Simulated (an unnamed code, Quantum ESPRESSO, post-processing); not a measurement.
# Work function of Sr(110), 7 layers, part 2 of 2

How much energy does it take to lift an electron out of Sr(110), 7 layers, and how far do the settings matter?

Quantum ESPRESSO 7.5; plane-wave DFT, PBE, GBRV ultrasoft pseudopotentials; cross-check by the unnamed code with PAW datasets.

So far. Step 11 (Potential by pp.x): The upper face goes from 2.554 eV (PBE, GBRV) to 2.565 eV, a change of +0.011 eV. Step 13 (Electrostatic potential): The upper face goes from 2.554 eV (PBE, GBRV) to 2.566 eV, a change of +0.012 eV.

## (14) Cross-check with the unnamed code

A second code with its own PAW datasets, on the same atoms.

Level of this step: plane-wave DFT, PBE, unnamed-code PAW (unnamed code).

input.yaml

```yaml
crystal:
  lattice:
    - [6.08, 0.0, 0.0]
    - [0.0, 4.2992092296, 0.0]
    - [0.0, 0.0, 28.8976276888]
  atoms:
    - { symbol: Sr, position: [0.0, 0.0, 0.2814707509] }
    - { symbol: Sr, position: [0.5, 0.5, 0.3532427859] }
    - { symbol: Sr, position: [0.0, 0.0, 0.4256131113] }
    - { symbol: Sr, position: [0.5, 0.5, 0.5] }
    - { symbol: Sr, position: [0.0, 0.0, 0.5743868887] }
    - { symbol: Sr, position: [0.5, 0.5, 0.6467572141] }
    - { symbol: Sr, position: [0.0, 0.0, 0.7185292491] }
kpoints:
  mp_grid: { grid: [4, 6, 1] }
hamiltonian:
  xc: pbe
scf:
  occupations: { method: fermi_dirac, width: 0.1 }
  convergence: { dr2_threshold: 1.0e-08 }
efield:
  axis: 3
  dipole_correction: true
  ramp_position: 0.97
  ramp_width: 0.04
output:
  write_potential: true
  write_density: true
  volumetric_format: npy
```

The run is started by

```
$ dft run input.yaml --threads 4 --pin off --max-ram 8192MiB --backend cpu --events-out ev --progress --plain --runs-dir out
```

Elapsed: 15 s, on 4 threads of Arm Neoverse V2, shared host; peak memory 1.2 GiB; 58 s of CPU time.

Numbers from this step:

```
free energy                     : -24808.3925 eV
energy at zero smearing         : -24808.2261 eV
smearing term TS                : 0.3328 eV
Fermi energy                    : 1.393 eV
symmetry operations             : 4
work function of the upper face : 2.585 eV
work function of the lower face : 2.585 eV
dipole along the normal         : 3.52e-5 e·Å
```

The potential energy (planar mean) oscillates, so the rows of the table below give means over windows of 2.02 Å about each position, cut where the curve ends. Its maxima inside the range that stand out by 2 % of the span (Å: eV): 9.2: -1.24, 11.3: -1.00, 13.4: -0.862, 15.5: -0.862, 17.6: -1.00, 19.7: -1.24. Its minima: 8.1: -8.16, 10.3: -7.85, 12.3: -7.95, 14.4: -7.94, 16.6: -7.95, 18.6: -7.85, 20.8: -8.16.

Electrostatic potential energy of an electron, with the sawtooth; zero at the Fermi level. The potential energy by z; means over each step:

```csv
z (Å),planar mean (eV),running mean (eV)
1.01,2.58,2.58
3.03,2.58,2.58
5.05,2.46,2.39
7.07,-0.980,-1.06
9.09,-4.19,-4.22
11.11,-3.94,-4.07
13.13,-3.76,-3.94
15.15,-3.84,-3.93
17.17,-4.06,-4.05
19.19,-4.19,-4.19
21.21,-3.54,-2.75
23.23,2.24,2.03
25.25,2.57,2.57
27.27,2.58,2.58
```

The valence density oscillates, so the rows of the table below give means over windows of 2.02 Å about each position, cut where the curve ends. Its maxima inside the range that stand out by 2 % of the span (Å: e/Å³): 8.2: 0.259, 10.3: 0.268, 12.3: 0.266, 14.4: 0.265, 16.6: 0.266, 18.6: 0.268, 20.7: 0.259. Its minima: 9.1: 0.0860, 11.3: 0.0820, 13.4: 0.0772, 15.5: 0.0772, 17.6: 0.0820, 19.8: 0.0860.

Mean over planes. Table of valence density by z; means over each step:

```csv
z (Å),valence density (e/Å³)
1.01,1.6e-6
3.03,6.1e-5
5.05,0.00188
7.07,0.0870
9.09,0.181
11.11,0.180
13.13,0.173
15.15,0.175
17.17,0.182
19.19,0.185
21.21,0.156
23.23,0.00478
25.25,1.8e-4
27.27,4.9e-6
```

The unnamed code gives 2.585 eV against 2.554 eV.

## (15) All levels side by side

All levels:

```csv
level,upper face (eV),lower face (eV),dipole (e Å),CPU time (s)
"QE PBE GBRV, periodic",2.554,2.555,-,-
"QE PBE GBRV, ESM bc1",2.555,2.555,-,-
"QE Wu-Cohen GBRV ultrasoft, periodic",2.565,2.566,-,-
"QE PW91 GBRV ultrasoft, periodic",2.566,2.567,-,-
"unnamed-code PBE PAW, sawtooth",2.585,2.585,3.52e-5,57.91
```

The times are CPU seconds on a shared host.

## (16) Self-consistent run, with degauss = 0.002

How much does a setting matter? One run is repeated with a change.

Level of this step: plane-wave DFT, PBE, GBRV ultrasoft pseudopotentials (Quantum ESPRESSO 7.5).

esm.w0.in

```
&control
  prefix = 'esm.w0'
  outdir = './out'
  pseudo_dir = './pseudo'
  calculation = 'scf'
  tprnfor = .true.
/
&system
  ibrav = 0
  nat = 7
  ntyp = 1
  ecutwfc = 40
  ecutrho = 200
  occupations = 'smearing'
  smearing = 'mv'
  degauss = 0.002
  assume_isolated = 'esm'
  esm_bc = 'bc1'
/
&electrons
  conv_thr = 1e-07
  mixing_beta = 0.4
  electron_maxstep = 120
  mixing_mode = 'local-TF'
/
ATOMIC_SPECIES
  Sr  87.6200  sr_pbe_v1.uspp.F.UPF
CELL_PARAMETERS angstrom
  6.08000000000000 0.00000000000000 0.00000000000000
  0.00000000000000 4.29920922961421 0.00000000000000
  0.00000000000000 0.00000000000000 28.89762768884263
ATOMIC_POSITIONS crystal
  Sr  0.000000000000 0.000000000000 -0.218529249100
  Sr  0.500000000000 0.500000000000 -0.146757214100
  Sr  0.000000000000 0.000000000000 -0.074386888700
  Sr  0.500000000000 0.500000000000 0.000000000000
  Sr  0.000000000000 0.000000000000 0.074386888700
  Sr  0.500000000000 0.500000000000 0.146757214100
  Sr  0.000000000000 0.000000000000 0.218529249100
K_POINTS automatic
  4 6 1 0 0 0
```

The run is started by

```
$ OMP_NUM_THREADS=1 mpirun -n 4 pw.x -nk 2 -in esm.w0.in > esm.w0.out
```

Beside the run it was changed from:

```csv
quantity,this run,unchanged run,difference
"vacuum line at the upper end of the cell, over the Fermi level (eV)",2.513,2.555,-0.041
"vacuum line at the lower end of the cell, over the Fermi level (eV)",2.513,2.555,-0.041
free energy (eV),-6679.288,-6679.351,0.063
SCF iterations,28,24,
```

The free energy moves by +8.9 meV an atom.

The free energy holds the smearing's entropy term, so it moves with degauss by construction.

Levels move by up to 41 meV, a modest change.

## (17) Self-consistent run, with electron_maxstep = 8

One more run, with a changed input.

esm.bad.in

```
&control
  prefix = 'esm.bad'
  outdir = './out'
  pseudo_dir = './pseudo'
  calculation = 'scf'
  tprnfor = .true.
/
&system
  ibrav = 0
  nat = 7
  ntyp = 1
  ecutwfc = 40
  ecutrho = 200
  occupations = 'smearing'
  smearing = 'mv'
  degauss = 0.02
  assume_isolated = 'esm'
  esm_bc = 'bc1'
/
&electrons
  conv_thr = 1e-07
  mixing_beta = 0.4
  electron_maxstep = 8
  mixing_mode = 'local-TF'
/
ATOMIC_SPECIES
  Sr  87.6200  sr_pbe_v1.uspp.F.UPF
CELL_PARAMETERS angstrom
  6.08000000000000 0.00000000000000 0.00000000000000
  0.00000000000000 4.29920922961421 0.00000000000000
  0.00000000000000 0.00000000000000 28.89762768884263
ATOMIC_POSITIONS crystal
  Sr  0.000000000000 0.000000000000 -0.218529249100
  Sr  0.500000000000 0.500000000000 -0.146757214100
  Sr  0.000000000000 0.000000000000 -0.074386888700
  Sr  0.500000000000 0.500000000000 0.000000000000
  Sr  0.000000000000 0.000000000000 0.074386888700
  Sr  0.500000000000 0.500000000000 0.146757214100
  Sr  0.000000000000 0.000000000000 0.218529249100
K_POINTS automatic
  4 6 1 0 0 0
```

The run is started by

```
$ OMP_NUM_THREADS=1 mpirun -n 4 pw.x -nk 2 -in esm.bad.in > esm.bad.out
```

The run ended without convergence. The estimated SCF accuracy went from 1.01 Ry in the first cycle kept to 0.0109 Ry at best and 0.0109 Ry in the last. The change made on purpose: too few SCF iterations.

More iterations help only where the error still falls; otherwise the mixing, the start or the set-up has to change.

## (18) Worked from the printed numbers

In the first self-consistent run, on its own zero, the Fermi level is 1.456 eV and the upper vacuum level 4.010 eV: φ = 4.010 − (1.456) = 2.554 eV.

## (19) Outcome

```json
{
  "work function of the upper face, PBE, GBRV": "2.55 eV",
  "work function of the lower face, PBE, GBRV": "2.55 eV",
  "upper face by ESM": "2.55 eV",
  "upper face by the unnamed code": "2.58 eV"
}
```

In words: At the first level (PBE, GBRV ultrasoft) the work function comes to 2.55 eV on both faces. ESM differs from the periodic treatment by +0 meV on the upper face and +0 meV on the lower. Over the levels tried the upper face spans 2.55 eV (QE PBE GBRV, periodic) to 2.58 eV (unnamed-code PBE PAW, sawtooth). Quantum ESPRESSO and the unnamed code give 2.55 and 2.58 eV for the upper face, which agree. The unnamed code ran with Fermi-Dirac smearing of 0.1 eV against cold smearing of 0.02 Ry, which alone can move a level by some tens of meV. With 4×6 points and so few layers the values hold to some 0.05 to 0.1 eV. The slab is cut at a tabulated measured bulk lattice constant, given to two decimals.

Comparison with the measured values:

```
                                                                     quantity  measured      QE PBE GBRV  QE PBE GBRV, ESM bc1  QE Wu-Cohen GBRV     QE PW91 GBRV  unnamed PBE PAW
work function, loosely compared (polycrystalline sample, no single face) (eV)      2.59  2.55 (-0.04 eV)       2.55 (-0.04 eV)   2.57 (-0.02 eV)  2.57 (-0.02 eV)  2.58 (-0.01 eV)
```

Measured values from arxiv:1902.07811 (2019).

**Verdict.** For the work function, set beside that of the polycrystal,, of the levels listed nearest comes unnamed-code PBE PAW (-0.01 eV) and farthest QE PBE GBRV (-0.04 eV). A polycrystal averages over faces, so this is a loose comparison.

[Logs are printed without paths, hosts, clocks, repeated set-up lines and the standing remarks that a program may print on its own settings, such as how far it seeks lower states.]

[Hosts, paths, dates, database ids (printed as entryN), source tags and the programs' standing remarks are cut or masked in the printed files.]

[Maps of the electrostatic potential energy from the unnamed code leave out the sawtooth potential of an applied field or a dipole correction, so their vacuum need not be flat; planar profiles and work functions include it.]
